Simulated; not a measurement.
# Moving the knobs of a GW run on Sr2Ta2O7 (Cmcm)

Aim: change settings of a G0W0 run on Sr2Ta2O7 (Cmcm) and see what moves.

Main program and level: unnamed code; G0W0 on LDA, plane waves, PAW.

## Step 1: Starting point

Symmetry: Cmcm, No. 63, orthorhombic system. The conventional cell has a = 3.961 Å, b = 27.373 Å, c = 5.711 Å, α = 90.00°, β = 90.00°, γ = 90.00°. Nearest to Sr lie 6 O at 2.49 to 2.58 Å. Sr has 12 O at 2.62 to 2.86 Å nearest. Nearest to Ta lie 6 O at 1.87 to 2.15 Å. Nearest to Ta lie 6 O at 1.91 to 2.07 Å. Nearest to O lie 2 Ta at 2.07 Å and 4 Sr at 2.84 Å. Nearest to O lie 2 Ta at 1.99 Å and 3 Sr at 2.73 to 2.86 Å. Farther neighbours and most contacts between anions are not listed.

The cell and positions are those that the Materials Project relaxed with its own functionals (PBE, PBE+U or r2SCAN), kept fixed. Spin-orbit coupling is left out unless a step names it. The default PAW set here is soft_2. Its files were made with PBE.

## Step 2: The base run: 4×4×2 mesh, 429 empty bands, screening to 72 eV

Now the one-shot GW correction: screening in the RPA, then the self-energy of the levels asked for.

The input, input.yaml:

```yaml
crystal:
  lattice:
    - [1.98040119, -13.6865885, 0.0]
    - [1.98040119, 13.6865885, 0.0]
    - [0.0, 0.0, 5.7114251]
  atoms:
    - { symbol: Sr, position: [0.28630084, 0.71369916, 0.75] }
    - { symbol: Sr, position: [0.71369916, 0.28630084, 0.25] }
    - { symbol: Sr, position: [0.44684556, 0.55315444, 0.25] }
    - { symbol: Sr, position: [0.55315444, 0.44684556, 0.75] }
    - { symbol: Ta, position: [0.84052799, 0.15947201, 0.25] }
    - { symbol: Ta, position: [0.15947201, 0.84052799, 0.75] }
    - { symbol: Ta, position: [0.94508996, 0.05491004, 0.75] }
    - { symbol: Ta, position: [0.05491004, 0.94508996, 0.25] }
    - { symbol: O, position: [0.0, 0.0, 0.0] }
    - { symbol: O, position: [0.0, 0.0, 0.5] }
    - { symbol: O, position: [0.54672489, 0.45327511, 0.25] }
    - { symbol: O, position: [0.45327511, 0.54672489, 0.75] }
    - { symbol: O, position: [0.90089705, 0.09910295, 0.0081092] }
    - { symbol: O, position: [0.09910295, 0.90089705, 0.9918908] }
    - { symbol: O, position: [0.09910295, 0.90089705, 0.5081092] }
    - { symbol: O, position: [0.90089705, 0.09910295, 0.4918908] }
    - { symbol: O, position: [0.79384552, 0.20615448, 0.48829209] }
    - { symbol: O, position: [0.20615448, 0.79384552, 0.51170791] }
    - { symbol: O, position: [0.20615448, 0.79384552, 0.98829209] }
    - { symbol: O, position: [0.79384552, 0.20615448, 0.01170791] }
    - { symbol: O, position: [0.35098329, 0.64901671, 0.25] }
    - { symbol: O, position: [0.64901671, 0.35098329, 0.75] }
kpoints:
  mp_grid: { grid: [4, 4, 2] }
hamiltonian:
  xc: lda
scf:
  occupations: { method: fixed }
gw:
  n_empty_bands: 429
  ecut_chi: 72
  qp_bands: [v4, c4]
  qp_kpoints: band_edges
  screening: { model: contour_deformation }
```

Started as:

```sh
dft run input.yaml --threads 24 --pin off --max-ram 82944MiB --backend cuda --events-out ev --progress --plain --runs-dir out --devices 1 --max-vram 78GiB
```

Numbers of over 12 decimals in the logs are rounded to 6 here.

Log:

```text
GPUs: using 1 of 1 available (devices: 1).
Engine: dft, aarch64-unknown-linux-gnu
Pseudopotentials: kind: paw
Pseudopotential: Sr, paw, valence charge 10, recommended cutoff 420 eV (normal), Sr.paw
Pseudopotential: Ta, paw, valence charge 13, recommended cutoff 420 eV (normal), Ta.paw
Pseudopotential: O, paw, valence charge 6, recommended cutoff 420 eV (normal), O.paw
Functional definition: SPW92
  exchange = slater_x
  correlation = pw_c
[...]
Crystal: 22 atoms, lattice volume = 309.616 Å³
Basis set: ecut = 420 eV, 6073 PW (Γ)
Bands: 110, of which v1, the nominal top of the filled ones, is band 88 counted from 1 (87 counted from 0)
Symmetry: 8 space group operations
Space group: Cmcm (ITA 63), of the structure as read, at distance tolerance 6.8e-5 Å
k-points: 14 of 32
Non-local potential: Sr, projectors of the file, l = 0: 3, l = 1: 2, l = 2: 2
Non-local potential: Ta, projectors of the file, l = 0: 3, l = 1: 2, l = 2: 2, l = 3: 1
Non-local potential: O, projectors of the file, l = 0: 2, l = 1: 2, l = 2: 1
PAW form: soft (Blöchl's): semilocal exchange-correlation on the pseudo side does not see the compensation charge
PAW frozen core: Sr, regenerated for the run's functional, and the local potential with it (the file was generated under x = pbe(κ = 0.804, μ = 0.219515), c = pbe(β = 0.066725))
PAW frozen core: Ta, regenerated for the run's functional, and the local potential with it (the file was generated under x = pbe(κ = 0.804, μ = 0.219515), c = pbe(β = 0.066725))
PAW frozen core: O, regenerated for the run's functional, and the local potential with it (the file was generated under x = pbe(κ = 0.804, μ = 0.219515), c = pbe(β = 0.066725))
PAW one-centre angular grid: Sr, 110 points (default); XC on 64 Gauss nodes
PAW one-centre angular grid: Ta, 590 points (default); XC on 64 Gauss nodes
PAW one-centre angular grid: O, 110 points (default); XC on 64 Gauss nodes
Initial density: superposition of atomic densities (neutral atoms: chi_scale 0, normalization atom), corrected by the library's trained network
Initial wavefunctions: pseudopotential atomic-orbital guess
[...]
Functional: x = slater, c = lda
SCF iter   1: F=—  HF=-60315.439133 eV  |F-HF|=—  |Δ(HF+E_count)|=         —  Δρ=1.89e-2  dr2=1.15e0  ethr=1.77e-3  ⟨swp⟩=5.1  Hψ=6165  notcnv=0  defer=275
preconditioner: auto → Resta (q_TF=auto, 2.483 Å⁻¹)  ε∞=4.6  [insulator: Δε(μ)=2.575 eV  Ē_g=13.037 eV  n_scr=78 (ndim 8)  ℏωp=24.6 eV  f_vac=0.075  ε∞_Penn≈4.6]
SCF iter   2: F=—  HF=-60315.211738 eV  |F-HF|=—  |Δ(HF+E_count)|=   2.27e-1  Δρ=7.06e-3  dr2=8.98e-2  ethr=6.54e-4  ⟨swp⟩=2.4  Hψ=2483  notcnv=0  defer=273
SCF iter   3: F=—  HF=-60315.190000 eV  |F-HF|=—  |Δ(HF+E_count)|=   2.17e-2  Δρ=2.26e-3  dr2=1.02e-2  ethr=5.10e-5  ⟨swp⟩=2.2  Hψ=2260  notcnv=0  defer=279
SCF iter   4: F=—  HF=-60315.187737 eV  |F-HF|=—  |Δ(HF+E_count)|=   2.26e-3  Δρ=1.03e-3  dr2=2.83e-3  ethr=5.81e-6  ⟨swp⟩=2.9  Hψ=1946  notcnv=0  defer=280
SCF iter   5: F=—  HF=-60315.187160 eV  |F-HF|=—  |Δ(HF+E_count)|=   5.76e-4  Δρ=1.87e-4  dr2=1.22e-4  ethr=1.61e-6  ⟨swp⟩=2.0  Hψ=2202  notcnv=0  defer=280
SCF iter   6: F=—  HF=-60315.187177 eV  |F-HF|=—  |Δ(HF+E_count)|=   1.64e-5  Δρ=8.73e-5  dr2=3.12e-5  ethr=6.93e-8  ⟨swp⟩=2.0  Hψ=1989  notcnv=0  defer=247
SCF iter   7: F=—  HF=-60315.187178 eV  |F-HF|=—  |Δ(HF+E_count)|=   1.60e-6  Δρ=5.02e-5  dr2=8.47e-6  ethr=1.77e-8  ⟨swp⟩=2.0  Hψ=2404  notcnv=0  defer=232
SCF iter   8: F=—  HF=-60315.187177 eV  |F-HF|=—  |Δ(HF+E_count)|=   8.80e-7  Δρ=1.98e-5  dr2=1.62e-6  ethr=4.81e-9  ⟨swp⟩=2.0  Hψ=2206  notcnv=0  defer=232
SCF iter   9: F=-60315.187178 eV  HF=-60315.187178 eV  |F-HF|=2.01e-8  |Δ(HF+E_count)|=   1.96e-7  Δρ=4.56e-6  dr2=9.57e-8  ethr=5.68e-11  ⟨swp⟩=15.9  Hψ=9473  notcnv=0
SCF 1 converged in 9 iterations: F = -60315.187178 eV  dr2 = 9.57e-8
[...]
NSCF: frozen V_eff on 14 k-points
[...]
SCF converged after 9 iterations
[...]
6    92     13.0306   -14.0123    -4.6761   -20.3447  0.7820    14.7349    14.6869  root
     7    85      7.6414   -25.6699     4.7028   -20.7430  0.7494     7.4165     7.4172  root
     7    86      7.6414   -25.6699     4.7028   -20.7430  0.7494     7.4165     7.4172  root
     7    87      7.7911   -25.7787     4.7402   -20.8591  0.7499     7.6111     7.6116  root
     7    88      7.7911   -25.7787     4.7402   -20.8591  0.7499     7.6111     7.6116  root
     7    89     12.9254   -14.7534    -4.4872   -20.8955  0.7817    14.6245    14.5803  root
     7    90     12.9254   -14.7534    -4.4872   -20.8955  0.7817    14.6245    14.5803  root
     7    91     13.0911   -14.6939    -4.5757   -20.9548  0.7798    14.8258    14.7763  root
[...]
13    89     11.2291   -14.0001    -4.0226   -19.5361  0.7997    12.7693    12.7425  root
    13    90     11.2291   -14.0001    -4.0226   -19.5361  0.7997    12.7693    12.7425  root
    13    91     11.7532   -13.9070    -4.2045   -19.6788  0.7960    13.3523    13.3206  root
    13    92     11.7532   -13.9070    -4.2045   -19.6788  0.7960    13.3523    13.3206  root
```

Elapsed: 29 s, on 1 × NVIDIA GB200 (shared by 2 runs) with 24 threads of Arm Neoverse V2, shared host; peak memory 2.8 GiB.

In the SCF lines HF is the Harris–Foulkes energy and dr2 the Hartree energy of the density residual, in eV; the loop may stop once dr2 is under the threshold and the program's other checks hold. Hψ counts applications of the Hamiltonian.

This step gave:

```
bands summed                                 : 517
RPA ε∞ on this mesh (eigenvalues)            : 4.158, 4.501, 4.749
plane waves in the screening matrix          : 427
q-points in the mesh                         : 32
G0W0 gap on the mesh                         : 4.592 eV
k of the valence top                         : 0, 0, 0
k of the conduction bottom                   : 0, 0, 0
starting gap on the mesh                     : 2.893 eV
Z at the valence top                         : 0.7503
Z at the conduction bottom                   : 0.8058
least direct G0W0 gap on the computed points : 4.592 eV
```

The gap on the mesh goes from 2.89 eV to 4.59 eV, a correction of +1.70 eV. Between the two edge states, bare exchange in place of the xc potential would open the gap by 10.47 eV, and correlation takes back 8.78 eV.

## Step 3: Variant: norm-conserving files, smooth pair densities

This step: G0W0 on LDA, plane waves, norm-conserving pseudopotentials.

Edit input.yaml of step 2 so:

```diff
@@ -32,2 +32,3 @@
   xc: lda
+  pseudopotentials: { kind: nc }
 scf:
@@ -35,4 +36,4 @@
 gw:
-  n_empty_bands: 429
-  ecut_chi: 72
+  n_empty_bands: 503
+  ecut_chi: 80
   qp_bands: [v4, c4]
@@ -40 +41,2 @@
   screening: { model: contour_deformation }
+  pair_densities: pseudo
```

Log:

```text
GPUs: using 1 of 1 available (devices: 1).
[...]
Crystal: 22 atoms, lattice volume = 309.616 Å³
Basis set: ecut = 1142.878222 eV, 27139 PW (Γ)
Bands: 110, of which v1, the nominal top of the filled ones, is band 88 counted from 1 (87 counted from 0)
Symmetry: 8 space group operations
[...]
k-points: 14 of 32
[...]
SCF iter   1: F=—  HF=-17157.145472 eV  |F-HF|=—  |Δ(HF+E_count)|=         —  Δρ=5.62e-2  dr2=1.56e1  ethr=3.10e-3  ⟨swp⟩=5.8  Hψ=6213  notcnv=0  defer=264
[...]
SCF iter   6: F=—  HF=-17151.334798 eV  |F-HF|=—  |Δ(HF+E_count)|=   5.83e-3  Δρ=9.32e-4  dr2=4.17e-3  ethr=2.10e-5  ⟨swp⟩=2.1  Hψ=2221  notcnv=0  defer=280
[...]
SCF iter  10: F=—  HF=-17151.334847 eV  |F-HF|=—  |Δ(HF+E_count)|=   2.27e-6  Δρ=2.11e-5  dr2=1.47e-6  ethr=2.23e-8  ⟨swp⟩=2.1  Hψ=2261  notcnv=0  defer=235
[...]
SCF iter  12: F=-17151.334847 eV  HF=-17151.334847 eV  |F-HF|=1.96e-8  |Δ(HF+E_count)|=   9.14e-8  Δρ=4.68e-6  dr2=7.52e-8  ethr=5.68e-11  ⟨swp⟩=17.8  Hψ=10440  notcnv=0
SCF 1 converged in 12 iterations: F = -17151.334847 eV  dr2 = 7.52e-8
[...]
NSCF: frozen V_eff on 14 k-points
[...]
G₀W₀ screening: q 1/14
[... further progress lines ...]
[...]
SCF converged after 12 iterations
Free energy (F): -17151.334847 eV
[...]
Internal energy: -17151.334847 eV  (E = F + TS)
E sigma→0 (E₀):  -17151.334847 eV
Fermi energy:    7.954559 eV
[...]
6    92     13.0263   -10.4831    -4.7617   -16.7529  0.7807    14.5729    14.5344  root
     7    85      7.6269   -24.7676     4.7461   -19.5110  0.7490     7.1124     7.1164  root
     7    86      7.6269   -24.7676     4.7461   -19.5110  0.7490     7.1124     7.1164  root
     7    87      7.7705   -24.9168     4.7832   -19.6649  0.7496     7.2986     7.3018  root
     7    88      7.7705   -24.9168     4.7832   -19.6649  0.7496     7.2986     7.3018  root
     7    89     12.9132   -11.1668    -4.5786   -17.2453  0.7804    14.4491    14.4131  root
     7    90     12.9132   -11.1668    -4.5786   -17.2453  0.7804    14.4491    14.4131  root
     7    91     13.0845   -11.1084    -4.6804   -17.3128  0.7776    14.6482    14.6085  root
[...]
13    89     11.2157   -10.7314    -4.1296   -16.2494  0.7987    12.6261    12.6040  root
    13    90     11.2157   -10.7314    -4.1296   -16.2494  0.7987    12.6261    12.6040  root
    13    91     11.7490   -10.5523    -4.3043   -16.2951  0.7949    13.2137    13.1876  root
    13    92     11.7490   -10.5523    -4.3043   -16.2951  0.7949    13.2137    13.1876  root
```

Wall time 66 s (1 × NVIDIA GB200 (shared by 2 runs) with 24 threads); peak memory 8.3 GiB.

The G0W0 gap on the mesh is 4.792 eV.

Against the base:

| setting | base | variant |
| --- | --- | --- |
| files | default PAW | norm-conserving |
| empty bands | 429 | 503 |
| screening cutoff (eV) | 72 | 80 |
| pair densities | - | pseudo |

| quantity | variant | base |
| --- | --- | --- |
| starting gap on the mesh | 2.904 | 2.893 |
| G0W0 gap on the mesh | 4.792 | 4.592 |
| least direct G0W0 gap on the computed points | 4.792 | 4.592 |
| Z at the valence top | 0.750 | 0.750 |
| Z at the conduction bottom | 0.805 | 0.806 |

## Step 4: Summary of results

```json
{
 "base": "4.59 eV, 29 s",
 "norm-conserving files, smooth pair densities": "4.79 eV, 66 s"
}
```

In words: Norm-conserving files, smooth pair densities: the gap moves by +0.20 eV and the time by a factor of 2.3 (the plane-wave cutoff goes from 420 to 1142.88 eV). The variant differs from the base in files, empty bands, screening cutoff and pair densities together, so the change can't be laid to one of them. All runs here use a coarse mesh and modest cutoffs; they test settings and are not final values. The 4×4×2 mesh is coarse for this cell (its supercell is 11 Å along the shortest edge). The RPA ε∞ on it, from the LDA start, is 4.16, 4.50 and 4.75; such meshes misread the long-range screening, most where the gap is narrow. The many-body steps are scalar-relativistic: spin-orbit coupling is not in them.

[Paths, hosts, dates, memory and timing lines, banners, echoed tables and standing remarks are left out of the program output.]

[Logs are printed without paths, hosts, clocks, repeated set-up lines and the standing remarks that a program may print on its own settings, such as how far it seeks lower states.]

[Runs of the session that timed out or met a known fault of the program may be left out.]

[Cells called generated may have been cut or substituted from an entry of the Crystallography Open Database or the Materials Project.]

[Hosts, paths, dates, database ids (printed as entryN), source tags and the programs' standing remarks are cut or masked in the printed files.]
